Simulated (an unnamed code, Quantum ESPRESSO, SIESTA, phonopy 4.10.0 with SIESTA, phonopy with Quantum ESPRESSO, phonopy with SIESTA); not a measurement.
# SiC (Moissanite): converging finite-displacement phonons, part 2 of 3

Which setting is enough for the force constants of SiC (Moissanite)?

Quantum ESPRESSO 7.5; DFT PBE, scalar-relativistic, plane waves, JTH PAW pseudopotentials (first level; the others are named where they enter).

So far, highest optical zone-centre mode (no LO-TO term) (cm⁻¹): step 5 (from forces to phonons, Quantum ESPRESSO PBE (own cell)) 816; step 7 (force constants by phonopy, energy shift 0.001 Ry) 834.

## Step 8: The two compared: Quantum ESPRESSO PBE JTH PAW 50 (own cell) and SIESTA PBE DZP, shift 0.001 Ry

Modes are matched by rank at each shared wavevector, so modes of unlike symmetry can be paired where their order differs.

Numbers from this step:

```
root-mean-square difference : 28.4 cm⁻¹
largest difference          : 38.62 cm⁻¹
```

Mode numbers are those of the first run; the acoustic modes at Γ are left out. Frequencies side by side, by row:

```
q (reciprocal lattice)  mode  Quantum ESPRESSO PBE JTH PAW 50 (own cell) (cm⁻¹)  SIESTA PBE DZP, shift 0.001 Ry (cm⁻¹)
                 0 0 0     4                                              254.4                                  256.2
                 0 0 0     5                                              254.4                                  256.2
                 0 0 0     6                                              585.1                                  599.5
                 0 0 0     7                                              739.4                                    778
                 0 0 0     8                                              739.4                                    778
                 0 0 0     9                                                751                                    786
                 0 0 0    10                                              776.8                                  812.3
                 0 0 0    11                                              776.8                                  812.3
                 0 0 0    12                                              816.4                                  834.4
```

The largest difference on the solved modes is 38.6 cm⁻¹, 4.7 % of the first level's highest frequency, between 739 and 778 cm⁻¹ as paired by rank.

## Step 9: Displaced cells, energy shift 0.005 Ry

File forces.py:

```python
import os
import numpy as np
from ase.io import read, write
from ase.units import Rydberg
from ase.calculators.siesta import Siesta
from ase.calculators.siesta.parameters import Species
from glob import glob

def calculator(label):
    return Siesta(label='siesta', directory=label, command='mpirun -n 4 siesta < PREFIX.fdf > PREFIX.out', xc='PBE', basis_set='DZP',
                  energy_shift=0.005 * Rydberg, mesh_cutoff=800 * Rydberg, spin='non-polarized', pseudo_path=os.path.abspath('pseudo'), symlink_pseudos=True,
                  species=[Species(symbol=e, basis_set='DZP', pseudopotential=e + '.psml') for e in ['Si', 'C']],
                  fdf_arguments={'kgrid.MonkhorstPack': ['9 0 0 0.0', '0 9 0 0.0', '0 0 6 0.0'], 'SCF.DM.Tolerance': 1e-6, 'MaxSCFIterations': 200, 'SCF.MustConverge': True,
                                 'ElectronicTemperature': '0.01 eV', 'SCF.Mixer.Weight': 0.2, 'SCF.Mixer.History': 8, 'Diag.ParallelOverK': True,
                                 'Grid.CellSampling': ['0.5 0.5 0.0', '0.5 0.0 0.5', '0.0 0.5 0.5']})

forces = []
for name in sorted(glob('POSCAR-*')):
    atoms = read(name, format='vasp')
    atoms.calc = calculator(name.replace('POSCAR', 'disp'))
    forces.append(atoms.get_forces())
    print(name, 'energy', round(atoms.get_potential_energy(), 6), 'eV  largest force', round(float(abs(forces[-1]).max()), 5), 'eV/A', flush=True)
np.save('forces.npy', np.array(forces))
```

File POSCAR:

```
Si C 
 1.0000000000000000
     3.0899224033933286    0.0000000000000000    0.0000000000000000
    -1.5449612016966643    2.6759512970612906    0.0000000000000000
     0.0000000000000000    0.0000000000000000    5.0715796999999991
 Si  C  
   2   2
Direct
  0.3333333333333333  0.6666666666666666  0.0046175000000001
  0.6666666666666666  0.3333333333333333  0.5046175000000001
  0.3333333333333333  0.6666666666666666  0.3803825000000001
  0.6666666666666666  0.3333333333333333  0.8803825000000001
```

File displace.py:

```python
import phonopy
from phonopy.interface.calculator import read_crystal_structure, write_supercells_with_displacements

cell, info = read_crystal_structure('POSCAR', interface_mode='vasp')
ph = phonopy.Phonopy(cell, supercell_matrix=[1, 1, 1], primitive_matrix='P')
ph.generate_displacements(distance=0.02)
write_supercells_with_displacements('vasp', ph.supercell, ph.supercells_with_displacements)
ph.save('phonopy_disp.yaml')
print(len(ph.supercells_with_displacements), 'displaced supercells of', len(ph.supercell), 'atoms')
```

Launch:

```console
$ python displace.py
$ python forces.py
```

Output:

```text
POSCAR-001 energy -558.22142 eV  largest force 0.47282 eV/A
POSCAR-002 energy -558.220968 eV  largest force 0.48281 eV/A
POSCAR-003 energy -558.221433 eV  largest force 0.43387 eV/A
POSCAR-004 energy -558.221911 eV  largest force 0.42065 eV/A
```

The largest force components lie between 0.42 and 0.48 eV/Å.

## Step 10: Force constants by phonopy, energy shift 0.005 Ry

File phonons.py:

```python
import numpy as np
import phonopy

ph = phonopy.load('phonopy_disp.yaml', produce_fc=False, is_nac=False)
f = np.load('forces.npy')
ph.forces = f - f.mean(axis=1, keepdims=True)
ph.produce_force_constants()
ph.symmetrize_force_constants()
ph.run_qpoints([[0, 0, 0]])
print('THz', np.round(ph.qpoints.frequencies[0], 3))
ph.set_irreps([0, 0, 0], degeneracy_tolerance=0.05)
ph.show_irreps()
```

Launch:

```console
$ python phonons.py
```

Output:

```text
THz [-0.     0.     0.     7.801  7.801 17.928 23.209 23.209 23.504 24.258
 24.258 25.122]

-------------------------------
  Irreducible representations
-------------------------------
q-point: [0. 0. 0.]
Point group: 6mm
Point group at q-point: 6mm

Original rotation matrices:

     1         2         3         4         5         6
 --------  --------  --------  --------  --------  --------
  1  0  0   1 -1  0   0 -1  0  -1  0  0  -1  1  0   0  1  0
  0  1  0   1  0  0   1 -1  0   0 -1  0  -1  0  0  -1  1  0
  0  0  1   0  0  1   0  0  1   0  0  1   0  0  1   0  0  1

     7         8         9        10        11        12
 --------  --------  --------  --------  --------  --------
[...]
Transformation matrix:

 1.000 -0.000  0.000
 0.000  1.000  0.000
 0.000  0.000  1.000

Rotation matrices after transformation matrix:

     E        C6        C3        C2        C3        C6
 --------  --------  --------  --------  --------  --------
[...]
sgd       sgv       sgd       sgv       sgd       sgv
 --------  --------  --------  --------  --------  --------
[...]
1  0  0   1 -1  0   0 -1  0  -1  0  0  -1  1  0   0  1  0
  0  0  1   0  0  1   0  0  1   0  0  1   0  0  1   0  0  1

Character table:

  1 (  -0.000): Not found. Try adjusting tolerance value in IRREPS.
    ( 3,   0.0) ( 2,   0.0) ( 0,   0.0) ( 1, 180.0) ( 0,   0.0) ( 2,   0.0)
    ( 1,   0.0) ( 1,   0.0) ( 1,   0.0) ( 1,   0.0) ( 1,   0.0) ( 1,   0.0)

  4 (   7.801): E2
    ( 2,   0.0) ( 1, 180.0) ( 1, 180.0) ( 2,   0.0) ( 1, 180.0) ( 1, 180.0)
[...]
6 (  17.928): B1
[...]
7 (  23.209): E2
[...]
9 (  23.504): A1
[...]
10 (  24.258): E1
[...]
12 (  25.122): B1
    ( 1,   0.0) ( 1, 180.0) ( 1,   0.0) ( 1, 180.0) ( 1,   0.0) ( 1, 180.0)
    ( 1, 180.0) ( 1,   0.0) ( 1, 180.0) ( 1,   0.0) ( 1, 180.0) ( 1,   0.0)
```

The highest optical mode goes from 816 cm⁻¹ in the first run to 838 cm⁻¹ in the same cell.

## Step 11: The two compared: Quantum ESPRESSO PBE JTH PAW 50 (own cell) and SIESTA PBE DZP, shift 0.005 Ry

Modes are paired by rank here, not by symmetry.

Worked out from the results:

```
root-mean-square difference : 26.46 cm⁻¹
largest difference          : 34.8 cm⁻¹
```

Mode numbers are those of the first run; the acoustic modes at Γ are left out. Frequencies side by side, by row:

```
q (reciprocal lattice)  mode  Quantum ESPRESSO PBE JTH PAW 50 (own cell) (cm⁻¹)  SIESTA PBE DZP, shift 0.005 Ry (cm⁻¹)
                 0 0 0     4                                              254.4                                  260.2
                 0 0 0     5                                              254.4                                  260.2
                 0 0 0     6                                              585.1                                    598
                 0 0 0     7                                              739.4                                  774.2
                 0 0 0     8                                              739.4                                  774.2
                 0 0 0     9                                                751                                    784
                 0 0 0    10                                              776.8                                  809.1
                 0 0 0    11                                              776.8                                  809.1
                 0 0 0    12                                              816.4                                    838
```

The largest difference on the solved modes is 34.8 cm⁻¹, 4.3 % of the first level's highest frequency, between 739 and 774 cm⁻¹ as paired by rank.

## Step 12: Displaced cells, energy shift 0.01 Ry

Changes to forces.py since step 9:

```diff
@@ -10,3 +10,3 @@
     return Siesta(label='siesta', directory=label, command='mpirun -n 4 siesta < PREFIX.fdf > PREFIX.out', xc='PBE', basis_set='DZP',
-                  energy_shift=0.005 * Rydberg, mesh_cutoff=800 * Rydberg, spin='non-polarized', pseudo_path=os.path.abspath('pseudo'), symlink_pseudos=True,
+                  energy_shift=0.01 * Rydberg, mesh_cutoff=800 * Rydberg, spin='non-polarized', pseudo_path=os.path.abspath('pseudo'), symlink_pseudos=True,
                   species=[Species(symbol=e, basis_set='DZP', pseudopotential=e + '.psml') for e in ['Si', 'C']],
```

POSCAR is that of step 9.

displace.py is that of step 9.

Launch:

```console
$ python displace.py
$ python forces.py
```

Output:

```text
POSCAR-001 energy -558.178994 eV  largest force 0.43725 eV/A
POSCAR-002 energy -558.177518 eV  largest force 0.50709 eV/A
POSCAR-003 energy -558.177968 eV  largest force 0.4601 eV/A
POSCAR-004 energy -558.179469 eV  largest force 0.3872 eV/A
```

The largest force components lie between 0.39 and 0.51 eV/Å.

## Step 13: From forces to phonons, energy shift 0.01 Ry

phonons.py is that of step 10.

Launch:

```console
$ python phonons.py
```

Output:

```text
THz [-0.    -0.     0.     7.748  7.748 17.802 23.109 23.109 23.417 24.166
 24.166 25.007]

-------------------------------
  Irreducible representations
-------------------------------
q-point: [0. 0. 0.]
Point group: 6mm
Point group at q-point: 6mm

Original rotation matrices:

     1         2         3         4         5         6
 --------  --------  --------  --------  --------  --------
  1  0  0   1 -1  0   0 -1  0  -1  0  0  -1  1  0   0  1  0
  0  1  0   1  0  0   1 -1  0   0 -1  0  -1  0  0  -1  1  0
  0  0  1   0  0  1   0  0  1   0  0  1   0  0  1   0  0  1

     7         8         9        10        11        12
 --------  --------  --------  --------  --------  --------
[...]
Transformation matrix:

 1.000 -0.000  0.000
 0.000  1.000  0.000
 0.000  0.000  1.000

Rotation matrices after transformation matrix:

     E        C6        C3        C2        C3        C6
 --------  --------  --------  --------  --------  --------
[...]
sgd       sgv       sgd       sgv       sgd       sgv
 --------  --------  --------  --------  --------  --------
[...]
1  0  0   1 -1  0   0 -1  0  -1  0  0  -1  1  0   0  1  0
  0  0  1   0  0  1   0  0  1   0  0  1   0  0  1   0  0  1

Character table:

  1 (  -0.000): Not found. Try adjusting tolerance value in IRREPS.
    ( 3,   0.0) ( 2,   0.0) ( 0,   0.0) ( 1, 180.0) ( 0,   0.0) ( 2,   0.0)
    ( 1,   0.0) ( 1,   0.0) ( 1,   0.0) ( 1,   0.0) ( 1,   0.0) ( 1,   0.0)

  4 (   7.748): E2
    ( 2,   0.0) ( 1, 180.0) ( 1, 180.0) ( 2,   0.0) ( 1, 180.0) ( 1, 180.0)
[...]
6 (  17.802): B1
[...]
7 (  23.109): E2
[...]
9 (  23.417): A1
[...]
10 (  24.166): E1
[...]
12 (  25.007): B1
    ( 1,   0.0) ( 1, 180.0) ( 1,   0.0) ( 1, 180.0) ( 1,   0.0) ( 1, 180.0)
    ( 1, 180.0) ( 1,   0.0) ( 1, 180.0) ( 1,   0.0) ( 1, 180.0) ( 1,   0.0)
```

The highest optical mode goes from 816 cm⁻¹ in the first run to 834 cm⁻¹ in the same cell.

## Step 14: Side by side: Quantum ESPRESSO PBE JTH PAW 50 (own cell) and SIESTA PBE DZP, shift 0.01 Ry

Modes are paired by rank here, not by symmetry.

Worked out from the results:

- root-mean-square difference: 23.62 cm⁻¹
- largest difference: 31.45 cm⁻¹

Mode numbers are those of the first run; the acoustic modes at Γ are left out. Frequencies side by side, by row:

```
q (reciprocal lattice)  mode  Quantum ESPRESSO PBE JTH PAW 50 (own cell) (cm⁻¹)  SIESTA PBE DZP, shift 0.01 Ry (cm⁻¹)
                 0 0 0     4                                              254.4                                 258.4
                 0 0 0     5                                              254.4                                 258.4
                 0 0 0     6                                              585.1                                 593.8
                 0 0 0     7                                              739.4                                 770.8
                 0 0 0     8                                              739.4                                 770.8
                 0 0 0     9                                                751                                 781.1
                 0 0 0    10                                              776.8                                 806.1
                 0 0 0    11                                              776.8                                 806.1
                 0 0 0    12                                              816.4                                 834.1
```

The largest difference on the solved modes is 31.4 cm⁻¹, 3.9 % of the first level's highest frequency, between 739 and 771 cm⁻¹ as paired by rank.

## Step 15: Displaced cells, energy shift 0.02 Ry

Changes to forces.py since step 12:

```diff
@@ -10,3 +10,3 @@
     return Siesta(label='siesta', directory=label, command='mpirun -n 4 siesta < PREFIX.fdf > PREFIX.out', xc='PBE', basis_set='DZP',
-                  energy_shift=0.01 * Rydberg, mesh_cutoff=800 * Rydberg, spin='non-polarized', pseudo_path=os.path.abspath('pseudo'), symlink_pseudos=True,
+                  energy_shift=0.02 * Rydberg, mesh_cutoff=800 * Rydberg, spin='non-polarized', pseudo_path=os.path.abspath('pseudo'), symlink_pseudos=True,
                   species=[Species(symbol=e, basis_set='DZP', pseudopotential=e + '.psml') for e in ['Si', 'C']],
```

POSCAR is that of step 12.

displace.py is that of step 12.

Launch:

```console
$ python displace.py
$ python forces.py
```

Output:

```text
POSCAR-001 energy -558.117733 eV  largest force 0.47079 eV/A
POSCAR-002 energy -558.117362 eV  largest force 0.47615 eV/A
POSCAR-003 energy -558.117888 eV  largest force 0.41995 eV/A
POSCAR-004 energy -558.118285 eV  largest force 0.41134 eV/A
```

The largest force components lie between 0.41 and 0.48 eV/Å.

## Step 16: From forces to phonons, energy shift 0.02 Ry

phonons.py is that of step 13.

Launch:

```console
$ python phonons.py
```

Output:

```text
THz [-0.     0.     0.     7.588  7.588 17.928 22.884 22.884 23.186 23.911
 23.911 24.776]

-------------------------------
  Irreducible representations
-------------------------------
q-point: [0. 0. 0.]
Point group: 6mm
Point group at q-point: 6mm

Original rotation matrices:

     1         2         3         4         5         6
 --------  --------  --------  --------  --------  --------
  1  0  0   1 -1  0   0 -1  0  -1  0  0  -1  1  0   0  1  0
  0  1  0   1  0  0   1 -1  0   0 -1  0  -1  0  0  -1  1  0
  0  0  1   0  0  1   0  0  1   0  0  1   0  0  1   0  0  1

     7         8         9        10        11        12
 --------  --------  --------  --------  --------  --------
[...]
Transformation matrix:

 1.000 -0.000  0.000
 0.000  1.000  0.000
 0.000  0.000  1.000

Rotation matrices after transformation matrix:

     E        C6        C3        C2        C3        C6
 --------  --------  --------  --------  --------  --------
[...]
sgd       sgv       sgd       sgv       sgd       sgv
 --------  --------  --------  --------  --------  --------
[...]
1  0  0   1 -1  0   0 -1  0  -1  0  0  -1  1  0   0  1  0
  0  0  1   0  0  1   0  0  1   0  0  1   0  0  1   0  0  1

Character table:

  1 (  -0.000): Not found. Try adjusting tolerance value in IRREPS.
    ( 3,   0.0) ( 2,   0.0) ( 0,   0.0) ( 1, 180.0) ( 0,   0.0) ( 2,   0.0)
    ( 1,   0.0) ( 1,   0.0) ( 1,   0.0) ( 1,   0.0) ( 1,   0.0) ( 1,   0.0)

  4 (   7.588): E2
    ( 2,   0.0) ( 1, 180.0) ( 1, 180.0) ( 2,   0.0) ( 1, 180.0) ( 1, 180.0)
[...]
6 (  17.928): B1
[...]
7 (  22.884): E2
[...]
9 (  23.186): A1
[...]
10 (  23.911): E1
[...]
12 (  24.776): B1
    ( 1,   0.0) ( 1, 180.0) ( 1,   0.0) ( 1, 180.0) ( 1,   0.0) ( 1, 180.0)
    ( 1, 180.0) ( 1,   0.0) ( 1, 180.0) ( 1,   0.0) ( 1, 180.0) ( 1,   0.0)
```

The highest optical mode goes from 816 cm⁻¹ in the first run to 826 cm⁻¹ in the same cell.

## Step 17: Side by side: Quantum ESPRESSO PBE JTH PAW 50 (own cell) and SIESTA PBE DZP, shift 0.02 Ry

Modes are paired by rank here, not by symmetry.

Worked out from the results:

| Item | Value |
| --- | --- |
| root-mean-square difference | 17.59 cm⁻¹ |
| largest difference | 23.96 cm⁻¹ |

Mode numbers are those of the first run; the acoustic modes at Γ are left out. Frequencies side by side, by row:

```
q (reciprocal lattice)  mode  Quantum ESPRESSO PBE JTH PAW 50 (own cell) (cm⁻¹)  SIESTA PBE DZP, shift 0.02 Ry (cm⁻¹)
                 0 0 0     4                                              254.4                                 253.1
                 0 0 0     5                                              254.4                                 253.1
                 0 0 0     6                                              585.1                                   598
                 0 0 0     7                                              739.4                                 763.3
                 0 0 0     8                                              739.4                                 763.3
                 0 0 0     9                                                751                                 773.4
                 0 0 0    10                                              776.8                                 797.6
                 0 0 0    11                                              776.8                                 797.6
                 0 0 0    12                                              816.4                                 826.4
```

The largest difference on the solved modes is 24.0 cm⁻¹, 2.9 % of the first level's highest frequency, between 739 and 763 cm⁻¹ as paired by rank.

## Step 18: Forces on displaced atoms, energy shift 0.05 Ry

Changes to forces.py since step 15:

```diff
@@ -10,3 +10,3 @@
     return Siesta(label='siesta', directory=label, command='mpirun -n 4 siesta < PREFIX.fdf > PREFIX.out', xc='PBE', basis_set='DZP',
-                  energy_shift=0.02 * Rydberg, mesh_cutoff=800 * Rydberg, spin='non-polarized', pseudo_path=os.path.abspath('pseudo'), symlink_pseudos=True,
+                  energy_shift=0.05 * Rydberg, mesh_cutoff=800 * Rydberg, spin='non-polarized', pseudo_path=os.path.abspath('pseudo'), symlink_pseudos=True,
                   species=[Species(symbol=e, basis_set='DZP', pseudopotential=e + '.psml') for e in ['Si', 'C']],
```

POSCAR is that of step 15.

displace.py is that of step 15.

Launch:

```console
$ python displace.py
$ python forces.py
```

Output:

```text
POSCAR-001 energy -557.72124 eV  largest force 0.52026 eV/A
POSCAR-002 energy -557.722478 eV  largest force 0.43099 eV/A
POSCAR-003 energy -557.723076 eV  largest force 0.36719 eV/A
POSCAR-004 energy -557.721867 eV  largest force 0.45241 eV/A
```

The largest force components lie between 0.37 and 0.52 eV/Å.

(Part 2 of 3 ends here.)

[Host names and launcher messages were left out of these logs when they were recorded.]

[Logs are printed without paths, hosts, clocks, repeated set-up lines and the standing remarks that a program may print on its own settings, such as how far it seeks lower states.]

[Hosts, paths, dates, database ids (printed as entryN), source tags and the programs' standing remarks are cut or masked in the printed files.]
